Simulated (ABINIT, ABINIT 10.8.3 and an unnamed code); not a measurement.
# Do two plane-wave codes agree on SrTiO3 (Tausonite)?

Aim: repeat a many-body step on SrTiO3 (Tausonite) in a second program.

Method: PBE and many-body steps on it, plane waves, in ABINIT 10.8.3 and the unnamed code.

This is a report of a sequence of runs, with most program output left out.

**1. The starting structure**

The structure is cubic, space group Pm-3m (No. 221). Conventional cell: a = 3.905 Å, b = 3.905 Å, c = 3.905 Å, α = 90.00°, β = 90.00°, γ = 90.00°. Nearest to Sr lie 12 O at 2.76 Å. Ti has 6 O at 1.95 Å nearest. O has 2 Ti at 1.95 Å and 4 Sr at 2.76 Å nearest. Farther neighbours and most contacts between anions are not listed.

As a file:

```cif
data_structure
_symmetry_space_group_name_H-M 'Pm-3m'
_symmetry_Int_Tables_number 221
_cell_length_a 3.9053
_cell_length_b 3.9053
_cell_length_c 3.9053
_cell_angle_alpha 90.000
_cell_angle_beta 90.000
_cell_angle_gamma 90.000
_cell_volume 59.56
loop_
_atom_site_label
_atom_site_type_symbol
_atom_site_symmetry_multiplicity
_atom_site_Wyckoff_symbol
_atom_site_fract_x
_atom_site_fract_y
_atom_site_fract_z
_atom_site_occupancy
Sr1 Sr 1 b 0.50000 0.50000 0.50000 1
Ti1 Ti 1 a 0.00000 0.00000 0.00000 1
O1 O 3 d 0.50000 0.00000 0.00000 1
```

The cell and positions come from the Crystallography Open Database and are kept as given unless a step says otherwise.

**2. Empty states on the mesh, 4×4×4 mesh, 205 bands**

This step: ABINIT 10.8.3; DFT, PBE, plane waves, norm-conserving pseudopotentials.

The sums over transitions need many empty states on a uniform mesh; this step solves for them.

Contents of run.abi:

```
acell 3*1.0 Angstrom
rprim 
  3.905280000000 0.000000000000 0.000000000000
  0.000000000000 3.905280000000 0.000000000000
  0.000000000000 0.000000000000 3.905280000000
ntypat 3
znucl 38 22 8
natom 5
typat 1 2 3 3 3
xred 
  0.500000000000 0.500000000000 0.500000000000
  0.000000000000 0.000000000000 0.000000000000
  0.500000000000 0.000000000000 0.000000000000
  0.000000000000 0.500000000000 0.000000000000
  0.000000000000 0.000000000000 0.500000000000
pp_dirpath "pseudos"
pseudos "Sr.upf, Ti.upf, O.upf"
ecut 38
ngkpt 4 4 4
nshiftk 1
shiftk 0 0 0
kptopt 1
chksymbreak 0
irdden 1
istwfk *1
nband 205
prtvol 0
optdriver 6
gwr_task "HDIAGO"
paral_kgb 0
occopt 1
indata_prefix "in"
outdata_prefix "out"
tmpdata_prefix "tmp"
```

Started as:

```bash
$ OMP_NUM_THREADS=1 mpirun -n 56 abinit run.abi > log
```

This step gave:

```
gap                                                           : 1.908 eV
k of the valence top                                          : 0.5, 0.5, 0.5
k of the conduction bottom                                    : 0, 0, 0
least direct gap                                              : 2.263 eV
k points computed                                             : 10
lowest point of the top converged band, above the valence top : 107.3398 eV
```

On this mesh the gap is 1.908 eV.

The density comes from a self-consistent run that is not shown.

**3. Screening, 4×4×4 mesh, 197 bands, screening to 190.5 eV**

The RPA dielectric matrix is built and inverted for each q.

This step: RPA screening on PBE, plane waves, norm-conserving pseudopotentials.

run.abi, as its differences from that of step 2:

```diff
@@ -23,10 +23,12 @@
 chksymbreak 0
-irdden 1
 istwfk *1
-nband 205
-prtvol 0
-optdriver 6
-gwr_task "HDIAGO"
-paral_kgb 0
 occopt 1
+irdwfk 1
+optdriver 3
+nband 197
+ecuteps 7
+inclvkb 2
+awtr 1
+symchi 1
+fftalg 112
 indata_prefix "in"
```

Numbers from this step:

```
ε∞ with local fields, on this mesh, along the program's q direction : 6.391
the same without local fields                                       : 6.776
plasma frequency                                                    : 30.43 eV
plane waves in the screening matrix                                 : 365
```

Local fields lower ε∞ by 6 %. On a Γ-centred mesh this coarse the value itself is usually too large, while a short band sum pulls it down.

**4. ABINIT, norm-conserving, Godby-Needs plasmon pole**

The self-energy is evaluated for the states that the input lists, and the levels follow from it, in one-shot runs by the linearised quasiparticle equation.

This step: G0W0 on PBE, plane waves, norm-conserving pseudopotentials.

run.abi, as its differences from that of step 3:

```diff
@@ -26,9 +26,18 @@
 irdwfk 1
-optdriver 3
+optdriver 4
 nband 197
+gwcalctyp 0
+ecutsigx 38
+symsigma 1
+nkptgw 2
+kptgw 
+  0.5000000000 0.5000000000 0.5000000000
+  0.0000000000 0.0000000000 0.0000000000
+bdgw 
+  18 23
+  18 23
 ecuteps 7
-inclvkb 2
-awtr 1
-symchi 1
-fftalg 112
+irdscr 1
+ppmodel 1
+fftgw 11
 indata_prefix "in"
```

This step gave:

| Item | Value |
| --- | --- |
| G0W0 gap on the points computed | 3.480 eV |
| starting gap on the mesh | 1.908 eV |
| k of the valence top | 0.5, 0.5, 0.5 |
| k of the conduction bottom | 0, 0, 0 |
| Z at the valence top | 0.767 |
| Z at the conduction bottom | 0.781 |
| least direct G0W0 gap on the computed points | 3.852 eV |

The gap on the mesh goes from 1.91 eV to 3.48 eV, a correction of +1.57 eV.

**5. The unnamed code, norm-conserving, Godby-Needs plasmon pole**

This step: unnamed code; G0W0 on PBE, plane waves, norm-conserving pseudopotentials.

Now the one-shot GW correction: screening in the RPA, then the self-energy of the levels asked for.

Contents of input.yaml:

```yaml
crystal:
  lattice:
    - [3.90528, 0.0, 0.0]
    - [0.0, 3.90528, 0.0]
    - [0.0, 0.0, 3.90528]
  atoms:
    - { symbol: Sr, position: [0.5, 0.5, 0.5] }
    - { symbol: Ti, position: [0.0, 0.0, 0.0] }
    - { symbol: O, position: [0.5, 0.0, 0.0] }
    - { symbol: O, position: [0.0, 0.5, 0.0] }
    - { symbol: O, position: [0.0, 0.0, 0.5] }
kpoints:
  mp_grid: { grid: [4, 4, 4] }
hamiltonian:
  xc: pbe
  pseudopotentials: { kind: nc, accuracy: standard }
scf:
  occupations: { method: fixed }
gw:
  n_empty_bands: 177
  ecut_chi: 190.48
  qp_bands: [v2, c2]
  qp_kpoints: [[0.5, 0.5, 0.5], [0.0, 0.0, 0.0]]
  screening: { model: godby_needs }
  pair_densities: pseudo
  plasmon_pole_fit_frequency: 30.4305
basis:
  ecutwfc: 1034.03
```

Started as:

```bash
$ dft run input.yaml --threads 56 --pin off --max-ram 73728MiB --backend cpu --events-out ev --progress --plain --runs-dir out
```

The job ended after 5.9 s (56 threads; peak memory 1.6 GiB).

This step gave:

```yaml
g0w0_gap_on_the_points_computed: 3.464 eV
starting_gap_on_the_mesh: 1.890 eV
z_at_the_valence_top: 0.7616
z_at_the_conduction_bottom: 0.7803
k_of_the_valence_top: -0.5, -0.5, -0.5
k_of_the_conduction_bottom: 0, 0, 0
gap_by_the_linearised_equation: 3.476 eV
```

Against G0W0 in ABINIT (4×4×4 mesh, 197 bands, screening to 190.5 eV, Godby-Needs plasmon pole), the gap moves by −0.016 eV.

**6. The runs together**

Times are wall times on the hardware named with each run, good to a factor of about two.

```
                                              run   mesh  bands  screening cutoff (eV)  DFT gap (eV)  gap on the mesh (eV)  direct (eV)  ε∞ used   time
ABINIT, norm-conserving, Godby-Needs plasmon pole  4×4×4    197                  190.5         1.908                 3.480        3.852     6.39      -
unnamed code, norm-conserving, Godby-Needs plasmon pole  4×4×4    197                 190.48         1.890                 3.464            -     6.44  5.9 s
```

**7. Summary of results**

| Property | Result |
| --- | --- |
| ABINIT, norm-conserving, Godby-Needs plasmon pole | 3.480 eV |
| unnamed code, norm-conserving, Godby-Needs plasmon pole | 3.464 eV |
| known limits | not at the basis limit; no spin-orbit coupling; coarse k mesh |

**Reading.** The unnamed code, norm-conserving, Godby-Needs plasmon pole lies −0.016 eV from ABINIT, norm-conserving, Godby-Needs plasmon pole; the starts differ by −0.017 eV and the shifts by +0.002 eV. The unnamed code solves the quasiparticle equation for its root while ABINIT linearises it; linearised, the unnamed code gives 3.476 eV, −0.004 eV from ABINIT. The unnamed code builds its density on the GW mesh itself and its time holds the whole chain; ABINIT read a density from a denser mesh. Bands and cutoff are finite, so the gap is not at the basis limit. The miss can reach some tenths of an eV and take either sign; the mesh is an error of its own. In the G0W0 runs levels were corrected at 2 k points alone, so a gap called «on the mesh» is the least over those, and an edge elsewhere would be missed. The 4×4×4 mesh is coarse for this cell (its supercell is 16 Å along the shortest edge). The RPA ε∞ on it, from the PBE start, is 6.44; such meshes misread the long-range screening, most where the gap is narrow. This is the ideal cubic cell; many perovskites, halides above all, are cubic only on average, and local tilts or off-centring can widen the gap. The many-body steps are scalar-relativistic: spin-orbit coupling is not in them.

[Paths, hosts, dates, memory and timing lines, banners, echoed tables and standing remarks are left out of the program output.]

[Logs are printed without paths, hosts, clocks, repeated set-up lines and the standing remarks that a program may print on its own settings, such as how far it seeks lower states.]

[Runs of the session that timed out or met a known fault of the program may be left out.]

[Hosts, paths, dates, database ids (printed as entryN), source tags and the programs' standing remarks are cut or masked in the printed files.]

[G0W0 gaps are taken among the corrected bands and points alone; a level outside them can change the order at an edge.]

[Where the unnamed code stands beside ABINIT at settings called matched, ABINIT's density can come from a denser mesh and the files from another edition; pairs whose starting gaps differed by over 0.03 eV were left out, so agreement reads better than it is.]
